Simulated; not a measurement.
Computed results, one entry a study. Some values are withheld and marked by numbers in brackets.

```json
{"subject": "Bands by layer and vacuum level of monolayer C3N4", "lattice_ang": [[4.7844, 0.0, 0.0], [-2.3922, 4.1434, 0.0], [0.0, 0.0, 15.0111]], "atoms": [["N", 0.8376, 0.1624, 0.5002], ["N", 0.8376, 0.6751, 0.5002], ["N", 0.3249, 0.1624, 0.5002], ["C", 0.6873, 0.8437, 0.5002], ["C", 0.1563, 0.8437, 0.5002], ["C", 0.1563, 0.3127, 0.5002], ["N", 0.3333, 0.6667, 0.5002]], "method": "DFT, r2SCAN, plane-wave PAW, default files, scalar-relativistic", "program": "unnamed code", "settings_of_one_run": "cutoff 500 eV, 6×6×1 k-mesh, Fermi-Dirac occupations, smearing width 0.02 eV, photon energies (21.2, 150, 250, 1486.7, 9251.7) eV, gaussian fwhm 0.6 eV, lorentzian fwhm at zero 0.05 eV, lorentzian slope 0.03 eV per eV, sample temperature 300 K, light linear, emission gaussian fwhm 0.5 eV, emission angle 45 deg from the normal, DOS method Gaussian, spectral half width 0.08 eV, supercell matrix ([1, 0, 0], [0, 1, 0], [0, 0, 1]), paw", "cost": "5 runs, 84 s in all on 2 threads of Intel Xeon 6975P-C (Granite Rapids), shared host (the runs of this entry)", "notes": "The program’s warnings: structure snapped to symmetry and xc potential rough in thin density. The affinity uses the Kohn–Sham gap, which is too small, so the true affinity is lower and the true ionisation potential usually higher.", "results": {"ionisation_potential": "[1]", "electron_affinity_kohn_sham": "2.75 eV"}}
```

Fill in the bracketed values.

[1] ionisation potential (C3N4): 4.86 eV. The valence top of monolayer C3N4 lies 4.86 eV below the vacuum and the lowest empty level 2.75 eV.

[Logs are printed without paths, hosts, clocks, repeated set-up lines and the standing remarks that a program may print on its own settings, such as how far it seeks lower states.]

[Hosts, paths, dates, database ids (printed as entryN), source tags and the programs' standing remarks are cut or masked in the printed files.]

[Maps of the electrostatic potential energy from the program leave out the sawtooth potential of an applied field or a dipole correction, so their vacuum need not be flat; work functions include it.]
